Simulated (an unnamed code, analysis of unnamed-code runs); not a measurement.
**AlAs (F-43m): H_i (bond centre, by As), q = +1**

Wanted: the geometry of H_i (bond centre, by As) at charge +1 in AlAs (F-43m), and the states that it brings. We take a cell of 54 host atoms with 1 H put in.

Calculated with the unnamed code; plane-wave PAW DFT, PBE; relaxation and single points of a defect supercell at fixed charge in a uniform background.

This is a report of a sequence of runs, with most program output left out.

## Step 1: The structure

The cell holds 55 atoms: 27 Al, 27 As and 1 H. Cell: a = 12.150 Å, b = 12.150 Å, c = 12.150 Å, α = 60.0°, β = 60.0°, γ = 60.0°. It derives from AlAs (space group F-43m). Nearest the centre at fractional (0.375, 0.375, 0.542): H55 at 0.00 Å, Al29 at 1.24 Å, As28 at 1.24 Å, As30 at 3.12 Å, As24 at 3.12 Å, As12 at 3.12 Å, Al33 at 3.12 Å, Al45 at 3.12 Å. The cell carries charge +1.

Known beforehand: the electronic dielectric constant, 9.51, and the static one, 11.54, computed on the host (DFPT, PBEsol, on the r2SCAN cell), and a cell off the functional's own equilibrium shifts the ionic part.

The cell's shortest repeat is 12.2 Å.

## Step 2: Relaxing the atoms, PBE

Random displacements of about 0.05 Å break the site symmetry at the start, so that the relaxation can reach a distorted minimum if there is one. Forces are taken at the zone centre alone. The cell holds 1 electron fewer than the neutral one, with a uniform background that keeps it neutral on the whole.

File qp1.relax_smeared/input.yaml:

```yaml
crystal:
  lattice:
    - [0.0, 8.59147359, 8.59147359]
    - [8.59147359, 0.0, 8.59147359]
    - [8.59147359, 8.59147359, 0.0]
  atoms:
    - { symbol: Al, position: [0.0, 0.0, 0.0] }
    - { symbol: As, position: [0.08333333, 0.08333333, 0.08333333] }
    - { symbol: Al, position: [0.0, 0.0, 0.33333333] }
    - { symbol: As, position: [0.08333333, 0.08333333, 0.41666667] }
    - { symbol: Al, position: [0.0, 0.0, 0.66666667] }
    - { symbol: As, position: [0.08333333, 0.08333333, 0.75] }
    - { symbol: Al, position: [0.0, 0.33333333, 0.0] }
    - { symbol: As, position: [0.08333333, 0.41666667, 0.08333333] }
    - { symbol: Al, position: [0.0, 0.33333333, 0.33333333] }
    - { symbol: As, position: [0.08333333, 0.41666667, 0.41666667] }
    - { symbol: Al, position: [0.0, 0.33333333, 0.66666667] }
    - { symbol: As, position: [0.08333333, 0.41666667, 0.75] }
    - { symbol: Al, position: [0.0, 0.66666667, 0.0] }
    - { symbol: As, position: [0.08333333, 0.75, 0.08333333] }
    - { symbol: Al, position: [0.0, 0.66666667, 0.33333333] }
    - { symbol: As, position: [0.08333333, 0.75, 0.41666667] }
    - { symbol: Al, position: [0.0, 0.66666667, 0.66666667] }
    - { symbol: As, position: [0.08333333, 0.75, 0.75] }
    - { symbol: Al, position: [0.33333333, 0.0, 0.0] }
    - { symbol: As, position: [0.41666667, 0.08333333, 0.08333333] }
    - { symbol: Al, position: [0.33333333, 0.0, 0.33333333] }
    - { symbol: As, position: [0.41666667, 0.08333333, 0.41666667] }
    - { symbol: Al, position: [0.33333333, 0.0, 0.66666667] }
    - { symbol: As, position: [0.41666667, 0.08333333, 0.75] }
    - { symbol: Al, position: [0.33333333, 0.33333333, 0.0] }
    - { symbol: As, position: [0.41666667, 0.41666667, 0.08333333] }
    - { symbol: Al, position: [0.33333333, 0.33333333, 0.33333333] }
    - { symbol: As, position: [0.41666667, 0.41666667, 0.41666667] }
    - { symbol: Al, position: [0.33333333, 0.33333333, 0.66666667] }
    - { symbol: As, position: [0.41666667, 0.41666667, 0.75] }
    - { symbol: Al, position: [0.33333333, 0.66666667, 0.0] }
    - { symbol: As, position: [0.41666667, 0.75, 0.08333333] }
    - { symbol: Al, position: [0.33333333, 0.66666667, 0.33333333] }
    - { symbol: As, position: [0.41666667, 0.75, 0.41666667] }
    - { symbol: Al, position: [0.33333333, 0.66666667, 0.66666667] }
    - { symbol: As, position: [0.41666667, 0.75, 0.75] }
    - { symbol: Al, position: [0.66666667, 0.0, 0.0] }
    - { symbol: As, position: [0.75, 0.08333333, 0.08333333] }
    - { symbol: Al, position: [0.66666667, 0.0, 0.33333333] }
    - { symbol: As, position: [0.75, 0.08333333, 0.41666667] }
    - { symbol: Al, position: [0.66666667, 0.0, 0.66666667] }
    - { symbol: As, position: [0.75, 0.08333333, 0.75] }
    - { symbol: Al, position: [0.66666667, 0.33333333, 0.0] }
    - { symbol: As, position: [0.75, 0.41666667, 0.08333333] }
    - { symbol: Al, position: [0.66666667, 0.33333333, 0.33333333] }
    - { symbol: As, position: [0.75, 0.41666667, 0.41666667] }
    - { symbol: Al, position: [0.66666667, 0.33333333, 0.66666667] }
    - { symbol: As, position: [0.75, 0.41666667, 0.75] }
    - { symbol: Al, position: [0.66666667, 0.66666667, 0.0] }
    - { symbol: As, position: [0.75, 0.75, 0.08333333] }
    - { symbol: Al, position: [0.66666667, 0.66666667, 0.33333333] }
    - { symbol: As, position: [0.75, 0.75, 0.41666667] }
    - { symbol: Al, position: [0.66666667, 0.66666667, 0.66666667] }
    - { symbol: As, position: [0.75, 0.75, 0.75] }
    - { symbol: H, position: [0.375, 0.375, 0.541667] }
  host:
    repeats: [3, 3, 3]
    atoms:
      - { symbol: Al, position: [0.0, 0.0, 0.0] }
      - { symbol: As, position: [0.25, 0.25, 0.25] }
total_charge: 1
basis:
  ecutwfc: 420
  xc_grid: 2
hamiltonian:
  xc: pbe
  pseudopotentials: { kind: paw, paw: { folder: soft_1 } }
kpoints:
  mp_grid: { grid: [1, 1, 1] }
scf:
  occupations: { method: fermi_dirac, width: 0.01 }
  max_iter: 60
output:
  forces: true
  charged_corrections:
    epsilon: 9.51
    static_epsilon: 11.54
    defect_position: [0.375, 0.375, 0.541667]
relax:
  f_tol: 0.01
  max_steps: 80
  random_displacement: { amplitude: 0.05, seed: 7709 }
checkpoint:
  write: "../qp1.relax_smeared.run"
  compress: false
  write_wavefunctions: true
  write_every: 100000
```

Command:

```console
$ dft run input.yaml --threads 4 --pin off --max-ram 7536MiB --backend cpu --events-out ev --progress --plain --runs-dir out
```

It took 81 s on 4 threads of Arm Neoverse V2, shared host; peak memory 1.7 GiB.

Step by step:

```tsv
step	energy less that of the first step (eV)	largest force component (eV/Å)
1	0.0000	7.4769
2	-3.2424	3.3611
3	-4.4289	1.1884
4	-4.6807	0.4484
5	-4.7120	0.2049
6	-4.6875	0.3361
7	-4.7271	0.0433
8	-4.7271	0.0287
9	-4.7274	0.0030
```

Relaxation step 6 was tried and not accepted.

The atoms that moved most (Å, from the sites as typed, ahead of the random displacement, the mean shift of all atoms taken out):

```tsv
atom	dx	dy	dz	length
Al29	0.284	0.285	-0.285	0.493
As28	-0.261	-0.263	0.262	0.454
H55	-0.079	-0.093	0.089	0.151
Al33	0.048	-0.095	0.095	0.143
Al27	-0.094	-0.094	-0.049	0.141
Al45	-0.093	0.049	0.093	0.141
As12	0.037	-0.019	-0.038	0.056
As30	0.037	0.037	0.019	0.056
```

The largest force component ends at 0.0030 eV/Å, within the tolerance of 0.01 eV/Å. The energy fell by 4.73 eV, counted from the randomly displaced start.

Neighbours of H55 at the end:

```tsv
atom	distance (Å)
As28	1.543
Al29	1.884
Al33	3.158
Al27	3.166
Al45	3.169
As12	3.273
As30	3.276
As24	3.285
```

## Step 3: Single point on the relaxed structure

The relaxed structure is kept and the sampling changed to a 2×2×2 shifted mesh. This run also reports how far each state near the gap is spread.

The sampling is now a 2×2×2 shifted mesh.

File qp1.point/input.yaml:

```yaml
crystal:
  checkpoint: "../qp1.relax_smeared.run"
  host: checkpoint
total_charge: 1
basis:
  ecutwfc: 420
  xc_grid: 2
hamiltonian:
  xc: pbe
  pseudopotentials: { kind: paw, paw: { folder: soft_1 } }
kpoints:
  mp_grid: { grid: [2, 2, 2], shift: [0.5, 0.5, 0.5] }
scf:
  occupations: { method: fermi_dirac, width: 0.01 }
  max_iter: 60
output:
  forces: true
  eigenvalues: true
  charged_corrections:
    epsilon: 9.51
    static_epsilon: 11.54
    defect_position: [0.375, 0.375, 0.541667]
  eigenstates: { localisation: true }
  populations: true
  band_densities: [{ bands: [v1, v1] }, { bands: [c1, c1] }]
  write_density: true
  write_potential: true
  volumetric_format: npy
checkpoint:
  read: "../qp1.relax_smeared.run"
  write: "../qp1.point.run"
  compress: false
  write_wavefunctions: false
  write_every: 100000
```

Run time: 2.5 min. Hardware: 4 threads; peak memory 6.1 GiB.

Under PBE at a 2×2×2 shifted mesh the largest force component on this structure is 0.19 eV/Å, so it isn't at rest in these settings.

From eigenstates.tsv, first k-point; energies on the run's zero. The participation number counts the atoms that a state is spread over, of 55; bands count from 0.

```tsv
spin	band	energy (eV)	occupation	participation	largest share on	share
both	237	5.095	2.00	43.0	As34	0.04
both	238	5.131	2.00	40.8	As10	0.04
both	239	5.264	2.00	44.0	As2	0.04
both	240	5.274	2.00	45.0	As2	0.03
both	241	5.643	2.00	40.7	As52	0.04
both	242	5.656	2.00	42.1	As8	0.03
both	243	7.183	0.00	10.5	As28	0.18
both	244	7.718	0.00	33.8	Al29	0.08
both	245	7.773	0.00	48.0	Al3	0.04
both	246	7.818	0.00	48.8	Al3	0.03
both	247	7.886	0.00	45.8	Al49	0.04
```

Under PBE at the first k-point of a 2×2×2 shifted mesh, the highest filled state is spread over 42 of 55 atoms, and the lowest empty one, 1.53 eV above it, is spread over 10 of 55 atoms.

Löwdin populations of the atoms near the centre, and their excess over far atoms of the same element, which can also hold differences between inequivalent host sites (the log counts sites from 0):

```tsv
atom	distance from the centre (Å)	electrons	excess
H55	0.15	1.057	-
As28	1.69	15.040	-0.275
Al29	1.74	2.516	-0.094
As24	3.18	15.311	-0.003
As30	3.18	15.311	-0.003
As12	3.18	15.311	-0.003
Al45	3.26	2.618	0.008
Al27	3.26	2.617	0.007
```

Smooth density of the highest filled band in the ac plane at fractional y = 0.375, through the centre, with atoms of Al and As and H within 0.45 Å of it.

Ten even steps from '0' (0.00 × 1e-2 Å⁻³) to '9' (1.30 × 1e-2 Å⁻³), each cell a mean:
```
0000011211000000112210000000122100
1100000000011000000000111000000000
2221000000012210000000233210000001
3442100000013332100000245421000001
1333210000012334320000124443210000
0111332100000013653100001225531000
0001344310000013675310000025764200
0000122220000001344320000013454210
0000001110000000011110000000111100
1100000000000000000000111000000001
3321000000001100000001233210000001
3554200000001210000000246531000001
2455531000000111000000134554210000
0112574210000012321000001236641000
0001587520000013564200000136974200
0000245531000002465310000013554200
0000011211000000123210000000111100
1100000000011000000000111000000001
3321000000012210000000122100000001
3553200000013321000000134321000001
2445531000012334310000123433100000
0122685310000124653100001225531000
0002699631000014896310000036974200
0000256541000002465420000013665310
```
Columns run along a (12.2 Å), rows up along c (12.2 Å). Atoms in or near the plane, at fractional coordinates: Al at (0.00, 0.00), As at (0.08, 0.09), Al at (0.00, 0.34), As at (0.08, 0.42), Al at (0.00, 0.67), As at (0.08, 0.75), Al at (0.33, 0.00), As at (0.42, 0.08), Al at (0.33, 0.33), As at (0.42, 0.75), Al at (0.67, 0.00), As at (0.75, 0.08), Al at (0.68, 0.33), As at (0.75, 0.42) and more.

Smooth density of the lowest empty band in the ac plane at fractional y = 0.375, through the centre, with atoms of Al and As and H within 0.45 Å of it.

Values in Å⁻³, 13 rows by 16 columns, each cell a mean:
```
0.003 0.001 0.003 0.003 0.001 0.003 0.006 0.002 0.001 0.001 0.001 0.001 0.001 0.001 0.005 0.009
0.007 0.001 0.006 0.008 0.006 0.002 0.007 0.006 0.002 0.001 0.001 0.001 0.001 0.001 0.002 0.007
0.004 0.003 0.006 0.010 0.010 0.004 0.003 0.006 0.002 0.001 0.001 0.001 0.001 0.001 0.001 0.002
0.001 0.001 0.001 0.003 0.006 0.005 0.002 0.001 0.001 0.001 0.000 0.000 0.001 0.000 0.000 0.001
0.002 0.001 0.001 0.008 0.037 0.054 0.022 0.003 0.002 0.003 0.001 0.000 0.000 0.001 0.001 0.001
0.001 0.001 0.001 0.002 0.014 0.050 0.037 0.005 0.001 0.001 0.001 0.000 0.000 0.000 0.001 0.001
0.001 0.001 0.001 0.001 0.001 0.005 0.015 0.009 0.002 0.001 0.001 0.001 0.001 0.000 0.000 0.000
0.000 0.001 0.001 0.001 0.001 0.006 0.029 0.036 0.012 0.003 0.001 0.001 0.001 0.001 0.000 0.000
0.000 0.001 0.001 0.001 0.001 0.001 0.002 0.005 0.004 0.002 0.001 0.000 0.001 0.001 0.001 0.001
0.001 0.001 0.001 0.002 0.003 0.002 0.003 0.007 0.010 0.008 0.004 0.001 0.002 0.002 0.002 0.002
0.001 0.001 0.001 0.001 0.002 0.003 0.002 0.002 0.004 0.004 0.003 0.002 0.003 0.002 0.001 0.001
0.001 0.001 0.002 0.001 0.001 0.003 0.005 0.001 0.001 0.001 0.001 0.001 0.004 0.004 0.001 0.001
0.001 0.000 0.001 0.001 0.001 0.003 0.007 0.004 0.001 0.001 0.001 0.001 0.002 0.004 0.004 0.002
```
Columns run along a (12.2 Å), rows up along c (12.2 Å). Atoms in or near the plane, at fractional coordinates: Al at (0.00, 0.00), As at (0.08, 0.09), Al at (0.00, 0.34), As at (0.08, 0.42), Al at (0.00, 0.67), As at (0.08, 0.75), Al at (0.33, 0.00), As at (0.42, 0.08), Al at (0.33, 0.33), As at (0.42, 0.75), Al at (0.67, 0.00), As at (0.75, 0.08), Al at (0.68, 0.33), As at (0.75, 0.42) and more.

Electrostatic potential energy in the ac plane at fractional y = 0.375, through the centre, with atoms of Al and As and H within 0.45 Å of it. With pseudopotentials it is smooth inside the atoms' cores, unlike the true potential.

Ten even steps from '0' (-11 eV) to '9' (10 eV), each cell a mean:
```
3047888861231278888721420588888412
1147999986310268999974100589999852
6567999999865678999998755689999997
5224799999873126899999852358999998
3033158777761141379999720322799998
5158405532453177137777740683177777
4422104510014312016521354132056312
1365446740002664457501214643466112
2047899875212689998721320588887402
0047999998755789999974101589999852
6567999999851279999998755689999987
6224799999983028999999842258999998
4033158999986224799999720322799998
6149605887885000158877740693177777
4522203642356203116642354121055212
1265336620113520004610113543466113
3047888740330366556740330478888413
1147999985100268888874100378999852
6567999998754578999998754578999987
5224799999874347899999853358999998
4033158999861021489999830212799998
6149605777772187137777750683177777
4522203631135213116521354132045212
1265346620321553246401214542365113
```
Columns run along a (12.2 Å; values clipped at the 3rd and 97th percentile), rows up along c (12.2 Å). Atoms in or near the plane, at fractional coordinates: Al at (0.00, 0.00), As at (0.08, 0.09), Al at (0.00, 0.34), As at (0.08, 0.42), Al at (0.00, 0.67), As at (0.08, 0.75), Al at (0.33, 0.00), As at (0.42, 0.08), Al at (0.33, 0.33), As at (0.42, 0.75), Al at (0.67, 0.00), As at (0.75, 0.08), Al at (0.68, 0.33), As at (0.75, 0.42) and more.

## Step 4: A twin run

The first relaxation is repeated from another random start, with a change in its input.

File qp1.try0/input.yaml:

```yaml
crystal:
  lattice:
    - [0.0, 8.59147359, 8.59147359]
    - [8.59147359, 0.0, 8.59147359]
    - [8.59147359, 8.59147359, 0.0]
  atoms:
    - { symbol: Al, position: [0.0, 0.0, 0.0] }
    - { symbol: As, position: [0.08333333, 0.08333333, 0.08333333] }
[... 9 atom lines left out ...]
    - { symbol: As, position: [0.08333333, 0.41666667, 0.75] }
[... 11 atom lines left out ...]
    - { symbol: As, position: [0.41666667, 0.08333333, 0.75] }
[... 2 atom lines left out ...]
    - { symbol: Al, position: [0.33333333, 0.33333333, 0.33333333] }
    - { symbol: As, position: [0.41666667, 0.41666667, 0.41666667] }
    - { symbol: Al, position: [0.33333333, 0.33333333, 0.66666667] }
    - { symbol: As, position: [0.41666667, 0.41666667, 0.75] }
[... 2 atom lines left out ...]
    - { symbol: Al, position: [0.33333333, 0.66666667, 0.33333333] }
[... 1 atom line left out ...]
    - { symbol: Al, position: [0.33333333, 0.66666667, 0.66666667] }
[... 5 atom lines left out ...]
    - { symbol: Al, position: [0.66666667, 0.0, 0.66666667] }
[... 3 atom lines left out ...]
    - { symbol: Al, position: [0.66666667, 0.33333333, 0.33333333] }
[... 1 atom line left out ...]
    - { symbol: Al, position: [0.66666667, 0.33333333, 0.66666667] }
[... 7 atom lines left out ...]
    - { symbol: H, position: [0.375, 0.375, 0.541667] }
  host:
    repeats: [3, 3, 3]
    atoms:
      - { symbol: Al, position: [0.0, 0.0, 0.0] }
      - { symbol: As, position: [0.25, 0.25, 0.25] }
total_charge: 1
basis:
  ecutwfc: 420
  xc_grid: 2
hamiltonian:
  xc: pbe
  pseudopotentials: { kind: paw, paw: { folder: soft_1 } }
kpoints:
  mp_grid: { grid: [1, 1, 1] }
scf:
  occupations: { method: fermi_dirac, width: 0.01 }
  max_iter: 60
output:
  forces: true
  charged_corrections:
    epsilon: 9.51
    static_epsilon: 11.54
    defect_position: [0.375, 0.375, 0.541667]
relax:
  f_tol: 0.05
  max_steps: 40
  random_displacement: { amplitude: 0.05, seed: 7808 }
```

It took 73 s on 4 threads; peak memory 1.6 GiB; 4.6 min of CPU time.

What was changed: loose forces. The energy stays within 0.1 meV, so this change doesn't matter here.

From the caveats of place-levels on the PBE run of this state at a 2×2×2 shifted mesh, each cut to its opening words:

- charge +1: it parts from the run at its places by a charge that spreads by about 3.4 Å along one vector (1.7 Å or more is wide), by its potential at epsilon 9.51, taken [...]
- charge +1: its displacements don't fall off away from the defect: farther atoms stand 0.012 Å off the host's places

## Step 5: Outcome

| Item | Value |
| --- | --- |
| charge | +1 |
| total moment | none, the run has no spin polarisation |
| energy gained in the first finished relaxation of this state as set up | 4.73 eV, from the start as set up |
| largest displacement from the places given at the start | 0.49 Å |
| neighbours of H55 | As 1.54, Al 1.88, Al 3.16, Al 3.17, Al 3.17, As 3.27, As 3.28, As 3.28 Å |
| highest filled state at the first k-point | spread over 42 of 55 atoms |
| lowest empty state at the first k-point | 1.53 eV above it, spread over 10 of 55 atoms |

What this shows: At charge +1 the cell relaxes by 4.73 eV from its start (a figure that depends in part on that start) in its first finished relaxation; after the last one (PBE) atoms stand up to 0.49 Å from the places given at the start; at the first k-point the highest filled state is spread over 42 of 55 atoms and the lowest empty one lies 1.53 eV above it. place-levels (PBE) holds charge +1 at 0 μB, and puts (+1/0) at 1.41 eV above the valence top, with a gap of 1.50 eV. The energy fell by 4.727 eV from the randomly displaced start; against the sites as typed, Al29 ends farthest off, by 0.49 Å, once the mean shift is taken out. Against a neutral run at the same places, place-levels reads the difference in charge as wide (3.42 Å where it is widest against the cell, wide from 1.72 Å); the carrier so read can be that of either run. What this leaves open: PBE makes the gap too small and tends to spread out bound carriers; force components of up to 0.19 eV/Å remain in a run at the final settings.

[Logs are printed without paths, hosts, clocks, repeated set-up lines and the standing remarks that a program may print on its own settings, such as how far it seeks lower states.]

[Hosts, paths, dates, database ids (printed as entryN), source tags and the programs' standing remarks are cut or masked in the printed files.]

[A defect's name tells the site on which it was built; relaxed atoms can leave that site.]

[For some hosts the program warned that the k-mesh of the response run may be too coarse for force constants and the static dielectric constant; such warnings are not shown here.]
